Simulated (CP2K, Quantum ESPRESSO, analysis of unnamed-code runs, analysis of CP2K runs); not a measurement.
# SiO2 (P3_121):H_i (8-fold void), a ladder of methods on one cell (CP2K), part 2 of 3

We place the charge-transition levels of H_i (8-fold void) in SiO2 (P3_121) with atom-centred orbitals, then repeat the energies at other levels of method to see what holds. Model: a cell of 72 host atoms with 1 H put in.

CP2K 2026.2; CP2K Gaussian and plane waves DFT, PBEsol, SR-DZVP basis, GTH potentials; charged supercells in a uniform background, point-charge correction with alignment at far sites; the defect is named by its starting site, which the atom put in leaves on relaxing, at some charges or all; energies and band edges count from a defect-free reference that was run again at each level.

So far. Step 2 (Band edges): The gap at this level is 6.62 eV. The plane-wave run of the sampling test gives 5.89 eV with the same functional, on its own k-points and positions; whether basis, potentials, k-points or positions make the difference was not traced.

## (3) Relaxing each charge state (continued)

Level of this step: CP2K Gaussian and plane waves DFT, PBEsol, SR-DZVP basis, GTH potentials; relaxation of all atoms of a defect supercell (CP2K).

Step by step:

```
step  energy less that of the first step (eV)
   0                                   0.0000
   1                                  -0.6837
   2                                  -0.7359
   3                                  -0.7589
   4                                  -0.7688
   5                                  -0.7757
   6                                  -0.7810
   7                                  -0.7857
   8                                  -0.7909
   9                                  -0.7933
  10                                  -0.7954
  11                                  -0.7963
  12                                  -0.7972
  13                                  -0.7871
```

The atoms that moved most (Å, the mean shift of all atoms taken out):

```
atom      dx      dy      dz  length
 H73  -0.031  -0.102  -0.067   0.126
 O72  -0.065   0.045  -0.092   0.121
 O36  -0.082   0.072   0.026   0.112
 O35  -0.089  -0.014   0.045   0.101
  O9  -0.065  -0.043   0.062   0.099
 Si5   0.038  -0.085   0.023   0.096
 O47   0.065   0.055  -0.038   0.094
 O11   0.068   0.057   0.021   0.091
```

Neighbours of H73 at the end:

```
atom  distance (Å)
 O46         2.258
 O13         2.261
 O72         2.310
 O48         2.318
 Si1         2.436
Si41         2.443
 O25         2.461
 O52         2.473
```

Energies on the run's own zero. States near gap, by row:

```
spin  k  band  energy (eV)  filled by count
  up  0   189        1.448                1
  up  0   190        1.458                1
  up  0   191        1.487                1
  up  0   192        1.492                1
  up  0   193        3.676                1
  up  0   194          8.2                0
  up  0   195        9.339                0
  up  0   196        9.416                0
  up  0   197        9.438                0
down  0   188        1.357                1
down  0   189        1.454                1
down  0   190        1.475                1
down  0   191        1.496                1
down  0   192        1.499                1
down  0   193        6.817                0
down  0   194         8.26                0
down  0   195        9.346                0
down  0   196        9.431                0
```

Spin density in the bc plane at fractional x = 0.920, through the centre, with atoms of Si and O and H within 0.45 Å of it.

Ten even steps from '0' (-0.01 × 1e-1 e/Å³) to '9' (9.85 × 1e-1 e/Å³), each cell a mean:
```
000000000000000000000000
000000000000000000000000
000000000000000000000000
000000000000000000000000
000000000000000000000000
000000000000000000000000
000000000000000000000000
000000000000000000000000
000000000000000000000000
000000000000000000000000
000000000000000000000000
000000000000000000000000
000000000000000000000000
000000000000000000000000
000000000000000000000000
000000000000000000000000
000000000000000000000000
000000000000000000000000
000000000000000000000000
000000000000000000000000
000121000000000000000000
001594100000000000000000
001363000000000000000000
000010000000000000000000
```
Columns run along b (8.5 Å), rows up along c (10.9 Å). Atoms in or near the plane, at fractional coordinates: Si at (0.76, 0.00), Si at (0.23, 0.34), O at (0.37, 0.23), O at (0.64, 0.11), Si at (0.77, 0.50), Si at (0.23, 0.83), O at (0.36, 0.72), O at (0.64, 0.61), H at (0.17, 0.08).

Electrostatic potential energy in the bc plane at fractional x = 0.920, through the centre, with atoms of Si and O and H within 0.45 Å of it. With pseudopotentials it is smooth inside the atoms' cores, unlike the true potential.

Values in eV, 13 rows by 16 columns, each cell a mean:
```
  9   8   6   4   5   7   8   9   9   7   1 -15 -24  -9   4   9
  9   6  -5 -23 -21  -3   6   9   9   9   7   5   5   6   8   9
  9   5  -7 -28 -26  -6   3   6   7   8   8   9   9   9   9  10
  9   8   6   3   0 -22 -21 -10 -12  -1   6   9   9   9   9  10
  9   9   9   9   8   4  -4 -21 -28 -14 -15   2   7   8   9   9
 10  10   9   9   9   8   6   2   1  -2 -12  -9 -13  -5   5   8
 10   9   8   8   7   8   9   9   8   7   0 -23 -37 -21   1   8
  9   7   2  -7  -6   2   7   9   9   8   5  -1  -5   0   6   9
  9   5 -10 -36 -33  -7   5   8   8   9   8   8   8   8   9  10
  9   6   1  -9  -8 -11 -11  -1  -1   4   7   9   9   9   9  10
  9   8   7   7   6  -3 -12 -23 -30 -10   1   7   9   9   9   9
  9   7  -8  -5   7   7   3  -8 -11 -11 -23  -3   2   4   7   9
  9   8   2   3   7   8   8   7   7   5  -2 -21 -31 -14   3   8
```
Columns run along b (8.5 Å; values clipped at the 3rd and 97th percentile), rows up along c (10.9 Å). Atoms in or near the plane, at fractional coordinates: Si at (0.76, 0.00), Si at (0.23, 0.34), O at (0.37, 0.23), O at (0.64, 0.11), Si at (0.77, 0.50), Si at (0.23, 0.83), O at (0.36, 0.72), O at (0.64, 0.61), H at (0.17, 0.08).

The states that were run, at the zone centre alone, on 1 thread of Arm Neoverse V2, shared host:

```
charge  moment (μB)    outcome  structures computed  largest displacement of a host atom from its site (Å)  lowest empty less highest filled level (eV)
    −1            0  converged                   27                                                   0.42                                         4.61
    +1            0  converged                   29                                                   0.22                                         6.32
     0            1  converged                   14                                                   0.11                                         3.14
```

Against the host's sites the lattice moves most at charge −1 (0.42 Å); the smallest move among the states is 0.11 Å.

At charge −1 and +1 the atom put in ends up to 1.37 Å from where it was put, so the defect's name tells the start alone.

## (4) Corrections and levels

A charged cell interacts with its images and the background. The point-charge term, screened by the static dielectric constant, takes that out, and the potential far from the defect is aligned with the host's. Chemical potentials: H (H2 molecule), O (O2 molecule) and Si (diamond), run alike.

By state, in eV; the first energy still holds the atoms taken out or put in:

```
charge  moment (μB)  energy over the host, electrons at the valence top  point-charge term  potential shift at far sites  its spread  correction
    −1            0                                             -10.150              0.449                         0.079       0.135       0.369
     0            1                                             -12.696              0.000                             -           -       0.000
    +1            0                                             -17.734              0.449                        -0.039       0.093       0.410
```

Potentials at atomic sites for charge −1, some of the atoms; distances and the model charge refer to the site on which the defect was built:

```
atom  distance from that site (Å)  potential less the host's (eV)  point-charge model (eV)
 Si1                        2.004                           1.839                    0.671
 O25                        2.684                           1.102                    0.304
  O7                        3.463                          -0.087                    0.067
 O45                        4.049                          -0.035                   -0.016
 O10                        4.643                           0.074                   -0.073
Si22                        5.120                           0.529                   -0.138
 O71                        5.207                          -0.150                   -0.129
Si60                        5.392                          -0.056                   -0.158
Si23                        5.702                          -0.041                   -0.200
 O30                        6.130                           0.230                   -0.215
Si20                        7.319                          -0.152                   -0.255
```

Over the charge states the far sites scatter by a standard deviation of up to 0.13 eV about the model, a measure of how poorly the alignment is known.

Limit set by the element alone; other compounds of these elements are not counted. Chemical potentials from the elements' reference states: O 0.00 eV, Si -8.13 eV, H 0.00 eV. Formation energies (O-rich), with the Fermi level at the valence top and at the conduction bottom (gap 6.62 eV):

```
charge  at valence top (eV)  at conduction bottom (eV)  correction included (eV)
    +1                -1.80                       4.83                      0.41
     0                 2.83                       2.83                      0.00
    −1                 5.75                      -0.88                      0.37
```

```
Fermi level (eV)  lowest formation energy (eV)
            0.00                         -1.80
            0.60                         -1.20
            1.20                         -0.60
            1.80                          0.01
            2.41                          0.61
            3.01                          1.21
            3.62                          1.82
            4.22                          1.53
            4.82                          0.93
            5.42                          0.32
            6.02                         -0.28
            6.62                         -0.88
```

Limit set by the element alone; other compounds of these elements are not counted. Chemical potentials from the elements' reference states: Si 0.00 eV, O -4.07 eV, H 0.00 eV. Formation energies (Si-rich), with the Fermi level at the valence top and at the conduction bottom (gap 6.62 eV):

```
charge  at valence top (eV)  at conduction bottom (eV)  correction included (eV)
    +1                -1.80                       4.83                      0.41
     0                 2.83                       2.83                      0.00
    −1                 5.75                      -0.88                      0.37
```

```
Fermi level (eV)  lowest formation energy (eV)
            0.00                         -1.80
            0.60                         -1.20
            1.20                         -0.60
            1.80                          0.01
            2.41                          0.61
            3.01                          1.21
            3.62                          1.82
            4.22                          1.53
            4.82                          0.93
            5.42                          0.32
            6.02                         -0.28
            6.62                         -0.88
```

So at this level: (+1/0) at 4.63 eV (5.04 without the correction) and (0/−1) at 2.92 eV (2.55 without the correction), in a gap of 6.62 eV. Charge 0 is not the lowest at any Fermi level, so the levels next to it are not crossed: the charge changes at (+1/−1), 3.77 eV. At the zone centre alone a defect band is sampled at one point, which in cells of this size can move these levels by tenths of an eV or more.

[end of part 2 of 3]

[Logs are printed without paths, hosts, clocks, repeated set-up lines and the standing remarks that a program may print on its own settings, such as how far it seeks lower states.]

[Hosts, paths, dates, database ids (printed as entryN), source tags and the programs' standing remarks are cut or masked in the printed files.]

[For some hosts the program warned that the k-mesh of the response run may be too coarse for force constants and the static dielectric constant; such warnings are not shown here.]

[Charge tables in the logs are Mulliken or Hirshfeld populations, whose sizes and signs can differ; where basis functions stand at a vacancy, SIESTA counts their charge against the missing atom's valence.]

[In relaxation paths of CP2K, step 0 can be the structure after the first move, since the trajectory file begins there, and the last row can be the final structure solved once more.]

[This study's Quantum ESPRESSO runs used version 7.5.]
